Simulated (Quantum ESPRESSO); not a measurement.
Two runs for the Zn K edge of atom 2 in DyZn (P4/mmm). Run A: Quantum ESPRESSO XSpectra, LDA, excited-electron core hole (neutral cell), 8-atom cell with 6.2 Å between holes, 5×5×5 k points, dipole transitions, Lorentzian half width 0.4 eV, without spin-orbit coupling. Run B differs in one choice.

Energy from the energy zero of the input (xe0, at the border of filled and empty states); intensity scaled to a mean of 1 over the first 20 eV:

| E (eV) | A | B |
| --- | --- | --- |
| -2.00 | 0.05 | 0.06 |
| -1.25 | 0.07 | 0.10 |
| -0.50 | 0.13 | 0.22 |
| 0.25 | 0.38 | 0.69 |
| 1.00 | 0.68 | 1.09 |
| 1.75 | 0.91 | 0.88 |
| 2.50 | 0.73 | 0.57 |
| 3.25 | 0.48 | 0.45 |
| 4.00 | 0.43 | 0.44 |
| 4.75 | 0.56 | 0.52 |
| 5.50 | 0.90 | 0.99 |
| 6.25 | 1.14 | 0.96 |
| 7.00 | 1.08 | 1.54 |
| 7.75 | 1.55 | 1.35 |
| 8.50 | 1.88 | 1.73 |
| 9.25 | 1.65 | 1.30 |
| 10.00 | 1.27 | 1.34 |
| 10.75 | 1.23 | 1.28 |
| 11.50 | 1.01 | 0.74 |
| 12.25 | 0.94 | 1.05 |
| 13.00 | 0.97 | 0.98 |
| 13.75 | 0.92 | 1.20 |
| 14.50 | 0.99 | 0.82 |
| 15.25 | 0.85 | 0.91 |
| 16.00 | 0.94 | 0.83 |
| 16.75 | 1.07 | 0.87 |
| 17.50 | 0.79 | 0.98 |
| 18.25 | 0.88 | 1.34 |
| 19.00 | 1.26 | 1.08 |
| 19.75 | 1.45 | 1.09 |
| 20.50 | 1.08 | 0.97 |
| 21.25 | 1.23 | 1.33 |
| 22.00 | 1.20 | 1.23 |
| 22.75 | 1.41 | 1.03 |
| 23.50 | 1.22 | 0.94 |
| 24.25 | 0.90 | 1.11 |
| 25.00 | 1.20 | 1.15 |
| 25.75 | 1.15 | 0.95 |
| 26.50 | 1.11 | 0.92 |
| 27.25 | 0.85 | 1.01 |
| 28.00 | 1.10 | 1.12 |
| 28.75 | 1.10 | 1.16 |
| 29.50 | 0.99 | 1.01 |
| 30.25 | 1.24 | 1.26 |
| 31.00 | 1.23 | 1.09 |
| 31.75 | 1.44 | 1.26 |

What was changed?
a) the plane-wave cutoff
b) the radius of the reconstruction
c) the size of the supercell
d) the broadening

(c): run B changes the supercell atoms from 8 to 2, and the k mesh follows the cell. The scaled spectrum changes by 19 % r.m.s. The highest intensity below 24 eV goes from 8.7 eV (1.96) to 8.4 eV (1.80). Other settings could leave a like mark; this is the one that was changed.

Wall times in the study that this comes from, which may hold more runs than are used here (LDA, DyZn, cutoff 62 Ry), all on 4 MPI ranks of AMD EPYC 9R45 (Zen 5), shared host:

| program | run | atoms | k-mesh | core hole | wall time |
| --- | --- | --- | --- | --- | --- |
| Quantum ESPRESSO's pw.x | SCF | 2 | 8×8×8 | – | 5.1 s |
| Quantum ESPRESSO's pw.x | SCF | 8 | 5×5×5 | XCH | 32 s |
| Quantum ESPRESSO's xspectra.x | absorption spectrum | 8 | 5×5×5 | XCH | 2.9 min |
| Quantum ESPRESSO's pw.x | SCF (altered settings) | 2 | 7×7×7 | XCH | 4.3 s |
| Quantum ESPRESSO's xspectra.x | absorption spectrum (altered settings) | 2 | 7×7×7 | XCH | 25 s |

Each time is that of one step. Some steps read the files of earlier runs, which need not all be listed here.

[Hosts, paths, dates, database ids (printed as entryN), source tags and the programs' standing remarks are cut or masked in the printed files.]

[Lists of maxima count a maximum above −3 eV only where it reaches 4 % of the highest in the window and stands out from its surroundings by 2 % of it (1.5 % where it reaches 55 %); shoulders and weaker maxima are passed over, and of the rest the first, up to two pre-edge ones and the few strongest are named.]

[This study's Quantum ESPRESSO runs used version 7.5.]
